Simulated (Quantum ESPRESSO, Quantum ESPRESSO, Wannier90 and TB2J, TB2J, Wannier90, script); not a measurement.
## TB2J couplings of CrSe2 against self-consistent energies

How well do couplings taken about one state of CrSe2 predict the energy of another order?

Calculated with Quantum ESPRESSO, Wannier90 and TB2J; PBE, plane waves, collinear spins.

### 1. The starting structure

Symmetry: P-3m1, No. 164, trigonal system. Conventional cell: a = 3.528 Å, b = 3.528 Å, c = 5.773 Å, α = 90.00°, β = 90.00°, γ = 120.00°. Nearest to Cr lie 6 Se at 2.49 Å. Nearest to Se lie 3 Cr at 2.49 Å. Farther neighbours and most contacts between anions are not listed.

The cell is taken from the Materials Project. The cell comes from a database of computed structures and need not be a phase that has been made.

### 2. Self-consistent run

Isotropic couplings come from the two spin channels of a collinear state, so this run has no spin–orbit coupling. It also sets the energy scale for the windows.

Starting order: parallel moments.

File scf.in:

```
&control
  calculation = 'scf', prefix = 'w', outdir = './tmp', pseudo_dir = './pseudo'
/
&system
  ibrav = 0, nat = 3, ntyp = 2
  ecutwfc = 80
  occupations = 'smearing', smearing = 'fd', degauss = 0.003675
  nbnd = 31
  nspin = 2
  starting_magnetization(1) = 0.321
/
&electrons
  conv_thr = 1e-09, mixing_beta = 0.4, mixing_mode = 'plain', electron_maxstep = 100
/
CELL_PARAMETERS angstrom
 3.52806580 0.00000000 0.00000000
 -1.76403290 3.05539461 0.00000000
 0.00000000 0.00000000 5.77302686
ATOMIC_SPECIES
 Cr 1.0 Cr.upf
 Se 1.0 Se.upf
ATOMIC_POSITIONS crystal
 Cr 0.00000000 0.00000000 0.00000000
 Se 0.66666667 0.33333333 0.75285101
 Se 0.33333333 0.66666667 0.24714899
K_POINTS automatic
 7 7 4 0 0 0
```

The run is started by

```console
$ OMP_NUM_THREADS=1 mpirun -n 4 pw.x -nk 4 -in scf.in > scf.out
```

Numbers of over 12 decimals in the logs are rounded to 6 here.

Output:

```text
[excerpt: banner, timings and solver notes left out]
Program PWSCF v.7.5 starts
     bravais-lattice index     =            0
     lattice parameter (alat)  =       6.6671  a.u.
     unit-cell volume          =     419.9564 (a.u.)^3
     number of atoms/cell      =            3
     number of atomic types    =            2
     number of electrons       =        46.00
     number of Kohn-Sham states=           31
     kinetic-energy cutoff     =      80.0000  Ry
     charge density cutoff     =     320.0000  Ry
     scf convergence threshold =      1.0E-09
     mixing beta               =       0.4000
     number of iterations used =            8  plain     mixing
     Exchange-correlation= PBE
                           (   1   4   3   4   0   0   0)
     celldm(1)=   6.667078  celldm(2)=   0.000000  celldm(3)=   0.000000
     celldm(4)=   0.000000  celldm(5)=   0.000000  celldm(6)=   0.000000
     crystal axes: (cart. coord. in units of alat)
               a(1) = (   1.000000   0.000000   0.000000 )
               a(2) = (  -0.500000   0.866025   0.000000 )
               a(3) = (   0.000000   0.000000   1.636315 )
     reciprocal axes: (cart. coord. in units 2 pi/alat)
               b(1) = (  1.000000  0.577350 -0.000000 )
               b(2) = (  0.000000  1.154701  0.000000 )
               b(3) = (  0.000000 -0.000000  0.611129 )
     PseudoPot. # 1 for Cr read from file:
     ./pseudo/Cr.upf
     Pseudo is Norm-conserving + core correction, Zval = 14.0
     Generated using ONCVPSP code by D. R. Hamann
     PseudoPot. # 2 for Se read from file:
     ./pseudo/Se.upf
     Pseudo is Norm-conserving + core correction, Zval = 16.0
     Generated using ONCVPSP code by D. R. Hamann
     atomic species   valence    mass     pseudopotential
     Cr               14.00     1.00000     Cr( 1.00)
     Se               16.00     1.00000     Se( 1.00)
     Starting magnetic structure
     atomic species   magnetization
     Cr              0.321
     Se              0.000
     12 Sym. Ops., with inversion, found
   Cartesian axes
     site n.     atom                  positions (alat units)
         1        Cr     tau(   1) = (   0.0000000   0.0000000   0.0000000  )
         2        Se     tau(   2) = (   0.5000000   0.2886751   1.2319014  )
         3        Se     tau(   3) = (  -0.0000000   0.5773503   0.4044136  )
[... cut ...]
          k = 0.0000 0.1650-0.1528 (  5086 PWs)   bands (ev):
   -59.6808 -37.2678 -37.2677 -37.2673 -37.2668 -37.2398 -37.2396 -37.2387
   -37.2386 -37.2260 -37.2257 -31.0419 -31.0372 -31.0325  -3.6178  -2.4885
     5.7821   7.5194   8.1425   9.0350   9.7500   9.7848  11.6235  12.0969
    12.5008  13.2812  13.8982  17.5027  18.1080  19.2761  19.9985
          k = 0.0000 0.3299-0.1528 (  5077 PWs)   bands (ev):
   -59.6800 -37.2675 -37.2674 -37.2668 -37.2661 -37.2402 -37.2401 -37.2387
   -37.2384 -37.2255 -37.2253 -31.0509 -31.0387 -31.0356  -3.0540  -2.2771
     5.9583   6.7037   7.5467   8.2013   8.9652   9.0217  11.4322  12.4368
    12.5105  13.7539  13.7856  16.8682  18.0129  18.8161  20.2253
          k = 0.0000 0.4949-0.1528 (  5060 PWs)   bands (ev):
   -59.6794 -37.2677 -37.2671 -37.2661 -37.2656 -37.2404 -37.2400 -37.2391
   -37.2384 -37.2252 -37.2250 -31.0617 -31.0380 -31.0362  -2.4161  -2.1761
     5.1774   6.0031   7.9666   8.0957   8.1651   8.7705  11.2493  12.4039
    12.6561  13.7910  14.0824  15.8244  17.2383  18.3067  19.6594
          k =-0.1429 0.4124-0.1528 (  5064 PWs)   bands (ev):
   -59.6795 -37.2675 -37.2670 -37.2664 -37.2659 -37.2403 -37.2400 -37.2389
   -37.2386 -37.2252 -37.2250 -31.0566 -31.0402 -31.0367  -2.6290  -2.1431
     5.7635   6.1680   7.6250   7.8092   8.1330   8.7327  11.8714  12.2709
    12.5833  13.2702  13.9502  16.8828  18.5331  18.7878  19.3282
     the Fermi energy is    10.0855 ev
!    total energy              =    -663.05779105 Ry
     estimated scf accuracy    <          6.7E-11 Ry
     smearing contrib. (-TS)   =      -0.00105073 Ry
     internal energy E=F+TS    =    -663.05674032 Ry
     The total energy is F=E-TS. E is the sum of the following terms:
     one-electron contribution =    -374.32735664 Ry
     hartree contribution      =     199.24973510 Ry
     xc contribution           =    -123.30695175 Ry
     ewald contribution        =    -364.67216703 Ry
     total magnetization       =     2.19 Bohr mag/cell
     absolute magnetization    =     3.27 Bohr mag/cell
     convergence has been achieved in  13 iterations
     XML data file, charge density, pseudopotentials, collected wavefunctions
     Called by init_run:
     Called by electrons:
     Called by c_bands:
     Called by *egterg:
     Called by h_psi:
                                        0.00s GPU  (     755 calls)
     General routines
     Parallel routines
=------------------------------------------------------------------------------=
   JOB DONE.
=------------------------------------------------------------------------------=
=------------------------------------------------------------------------------=
   JOB DONE.
=------------------------------------------------------------------------------=
```

Wall time 34 s (4 MPI ranks of Arm Neoverse V2, shared host); 2.3 min of CPU time.

Read from the output:

```
Fermi energy           : 10.09 eV
magnetization          : 2.19 μB
absolute magnetization : 3.27 μB
```

Spin moment in the sphere by atom:

| atom | spin moment in the sphere (μB) |
| --- | --- |
| Cr1 | 2.47 |
| Se2 | -0.19 |
| Se3 | -0.19 |

The run ends ferromagnetic, in the typed pattern.

### 3. States on the Wannier mesh

This interface needs every point of a uniform mesh, without symmetry, and many empty states for the outer window.

File nscf.in:

```
&control
  calculation = 'nscf', prefix = 'w', outdir = './tmp', pseudo_dir = './pseudo', verbosity = 'low'
/
&system
  ibrav = 0, nat = 3, ntyp = 2
  ecutwfc = 80
  occupations = 'smearing', smearing = 'fd', degauss = 0.003675
  nbnd = 37
  nspin = 2
  starting_magnetization(1) = 0.321
  nosym = .true., noinv = .true.
/
&electrons
  conv_thr = 1e-09, mixing_beta = 0.4, mixing_mode = 'plain', electron_maxstep = 100, diago_full_acc = .true.
/
CELL_PARAMETERS angstrom
 3.52806580 0.00000000 0.00000000
 -1.76403290 3.05539461 0.00000000
 0.00000000 0.00000000 5.77302686
ATOMIC_SPECIES
 Cr 1.0 Cr.upf
 Se 1.0 Se.upf
ATOMIC_POSITIONS crystal
 Cr 0.00000000 0.00000000 0.00000000
 Se 0.66666667 0.33333333 0.75285101
 Se 0.33333333 0.66666667 0.24714899
K_POINTS crystal
75
 0.0000000000 0.0000000000 0.0000000000 0.01333333
 0.0000000000 0.0000000000 0.3333333333 0.01333333
 0.0000000000 0.0000000000 0.6666666667 0.01333333
 ... (the rest of the uniform mesh)
```

The run is started by

```console
$ OMP_NUM_THREADS=1 mpirun -n 4 pw.x -nk 4 -in nscf.in > nscf.out
```

Output:

```text
[excerpt: banner, timings and solver notes left out]
[banner, memory and clock lines left out]
     bravais-lattice index     =            0
     lattice parameter (alat)  =       6.6671  a.u.
     unit-cell volume          =     419.9564 (a.u.)^3
     number of atoms/cell      =            3
     number of atomic types    =            2
     number of electrons       =        46.00
     number of Kohn-Sham states=           37
     kinetic-energy cutoff     =      80.0000  Ry
     charge density cutoff     =     320.0000  Ry
[...]
new r_m :   0.2908 (alat units)  1.9386 (a.u.) for type    2
     The potential is recalculated from file :
     ./tmp/w.save/charge-density
     Starting wfcs are   28 randomized atomic wfcs +    9 random wfcs
     Band Structure Calculation
     End of band structure calculation
     Number of k-points >= 100: set verbosity='high' to print the bands.
     the Fermi energy is    10.1514 ev
     (compare with:    10.0855 eV, computed in scf)
     XML data file, pseudopotentials, collected wavefunctions
                                        0.00s GPU  (    1733 calls)
                                        0.00s GPU  (    1733 calls)
```

Run time: 73 s. Hardware: 4 MPI ranks; 4.8 min of CPU time.

### 4. The interface to Wannier90, spin up

Overlaps and projections are written for Wannier90; the same call with spin_component = 'down' serves the other channel.

File pw2wan.in:

```
&inputpp
  outdir = './tmp', prefix = 'w', seedname = 'w_up'
  write_mmn = .true., write_amn = .true., spin_component = 'up'
/
```

The run is started by

```console
$ OMP_NUM_THREADS=1 mpirun -n 4 pw2wannier90.x -in pw2wan.in > pw2wannier90_up.out
```

Output:

```text
[excerpt: banner, timings and solver notes left out]
[banner, memory and clock lines left out]
     Reading nscf_save data
     ./tmp/w.save/
     IMPORTANT: XC functional enforced from input :
     Exchange-correlation= PBE
                           (   1   4   3   4   0   0   0)
     Any further DFT definition will be discarded
     Please, verify this is what you really want
     Reading collected, re-writing distributed wavefunctions
      Spin CASE ( up )
  Wannier mode is: standalone
  -----------------
  *** Reading nnkp
  -----------------
[...]
[... cut ...]
   -0.000005    0.577353    0.404415  1  2  1    1.000000
   -0.000005    0.577353    0.404415  1  3  1    1.000000
  Reading data about k-point neighbours
  All neighbours are found
  Opening pp-files
  *** Compute  A projections
  Number of local k points =      150
  AMN calculated
  ---------------
  *** Compute  M
  ---------------
  Number of local k points =      150
  MMN calculated
  *** Orbital terms are not computed
  *** SHC terms are not computed
  ----------------
  *** Write bands
  ----------------
  *** Plot info is not printed
  *** Parity info is not printed
  ------------
  *** Stop pp
  ------------
     Internal routines:
     Internal routines:
```

Run time: 15 s. Hardware: 4 MPI ranks.

### 5. Wannier90, spin up

The subspace is chosen for smoothness across the zone with the frozen states kept; with no localisation steps the functions are the projections of the trial orbitals on that subspace.

File w_up.win:

```
num_wann = 14
num_bands = 23
exclude_bands = 1-14
dis_win_max = 23.53
dis_froz_max = 13.09
dis_num_iter = 100
dis_conv_tol = 1e-7
dis_mix_ratio = 0.8
num_iter = 0
conv_tol = 1e-6
conv_window = 4
num_print_cycles = 50
guiding_centres = true
write_hr = true
write_xyz = true
begin projections
f=0.000000,0.000000,0.000000:s;d
f=0.666667,0.333333,0.752851:s;p
f=0.333333,0.666667,0.247149:s;p
end projections
begin unit_cell_cart
ang
 3.52806580 0.00000000 0.00000000
 -1.76403290 3.05539461 0.00000000
 0.00000000 0.00000000 5.77302686
end unit_cell_cart
begin atoms_frac
Cr 0.00000000 0.00000000 0.00000000
Se 0.66666667 0.33333333 0.75285101
Se 0.33333333 0.66666667 0.24714899
end atoms_frac
mp_grid = 5 5 3
begin kpoints
 0.0000000000 0.0000000000 0.0000000000
 0.0000000000 0.0000000000 0.3333333333
 0.0000000000 0.0000000000 0.6666666667
 ... (the rest of the uniform mesh)
end kpoints
```

The run is started by

```console
$ OMP_NUM_THREADS=1 mpirun -n 4 wannier90.x w_up > wannier90_up.out
```

Output:

```text
[excerpt: banners, tables of k-points and intermediate centres left out]
                                    SYSTEM
                                    ------
                              Lattice Vectors (Ang)
                    a_1     3.528066   0.000000   0.000000
                    a_2    -1.764033   3.055395   0.000000
                    a_3     0.000000   0.000000   5.773027
                   Unit Cell Volume:      62.23111  (Ang^3)
                        Reciprocal-Space Vectors (Ang^-1)
                    b_1     1.780915   1.028212  -0.000000
[...]
 All done: wannier90 exiting
```

Read from the output:

```yaml
gauge_invariant_spread: 16.06 Å²
diagonal_spread: 0.01493 Å²
off_diagonal_spread: 5.283 Å²
total_spread: 21.35 Å²
```

Interpolated by postw90 (geninterp) along a path through the zone, the model misses the run's bands near the Fermi energy by 20 meV r.m.s. (124 meV at most).

### 6. Wannier90, spin down

w_dn.win is the same file as w_up.win; the overlaps are those of the other spin channel.

The run is started by

```console
$ OMP_NUM_THREADS=1 mpirun -n 4 wannier90.x w_dn > wannier90_dn.out
```

Output:

```text
[excerpt: banners, tables of k-points and intermediate centres left out]
                                    SYSTEM
                                    ------
                              Lattice Vectors (Ang)
                    a_1     3.528066   0.000000   0.000000
                    a_2    -1.764033   3.055395   0.000000
                    a_3     0.000000   0.000000   5.773027
                   Unit Cell Volume:      62.23111  (Ang^3)
                        Reciprocal-Space Vectors (Ang^-1)
                    b_1     1.780915   1.028212  -0.000000
[...]
 All done: wannier90 exiting
```

Numbers from this step:

- gauge-invariant spread: 16.37 Å²
- diagonal spread: 0.01454 Å²
- off-diagonal spread: 5.306 Å²
- total spread: 21.70 Å²

Interpolated by postw90 (geninterp) along a path through the zone, the model misses the run's bands near the Fermi energy by 26 meV r.m.s. (132 meV at most).

### 7. Couplings by TB2J, mesh 7×7×5

TB2J builds Green's functions from the two spin models and rotates the on-site exchange splitting of each magnetic atom.

The run is started by

```console
$ OMP_NUM_THREADS=1 wann2J.py --posfile POSCAR --efermi 10.0855 --kmesh 7 7 5 --elements Cr --prefix_up w_up --prefix_down w_dn --emin -15.3 --nz 60 --rcut 8 --np 1 --output_path TB2J_results > tb2j.out
```

Output:

```text
TB2J version 0.9.22
Copyright (C) 2018-2026  TB2J group.
This software is distributed with the 2-Clause BSD License, without any warranty. For more details, see the LICENSE file delivered with this software.
Reading atomic structure from file ./POSCAR.
Reading Wannier90 hamiltonian: spin up.
Reading Wannier90 hamiltonian: spin down.
Starting to calculate exchange.
Using CPU for calculation.
starting to prepare eigenvalues and eigenvectors for 245 k-points...
Finished preparing eigenvalues and eigenvectors.
starting to prepare eigenvalues and eigenvectors for 245 k-points...
Finished preparing eigenvalues and eigenvectors.
A gap is found at -14.551206, set emin to it.
Green's function Calculation started.
All calculation finished. The results are in TB2J_results directory.
```

The first shells (meV; mean, least and largest); the sums below use all pairs:

```
 pair  distance (Å)  pairs   mean  least  largest
Cr-Cr         3.528      6   3.06   2.84     3.42
Cr-Cr         5.773      2   2.28   2.28     2.28
Cr-Cr         6.111      6   1.85   1.81     1.90
Cr-Cr         6.766     12  0.727  0.642    0.792
```

(Continued in part 2 of 2.)

[Logs and program files are shortened in this print: banners, set-up blocks, solver, clock and traceback lines can be left out without a mark of their own.]

[Logs are printed without paths, hosts, clocks, repeated set-up lines and the standing remarks that a program may print on its own settings, such as how far it seeks lower states.]

[Hosts, paths, dates, database ids (printed as entryN), source tags and the programs' standing remarks are cut or masked in the printed files.]

[Where a cell is said to come from a database of computed structures, the database is the Materials Project.]

[Lattice constants of own cells that a recipe calls measured were typed without a cited source.]
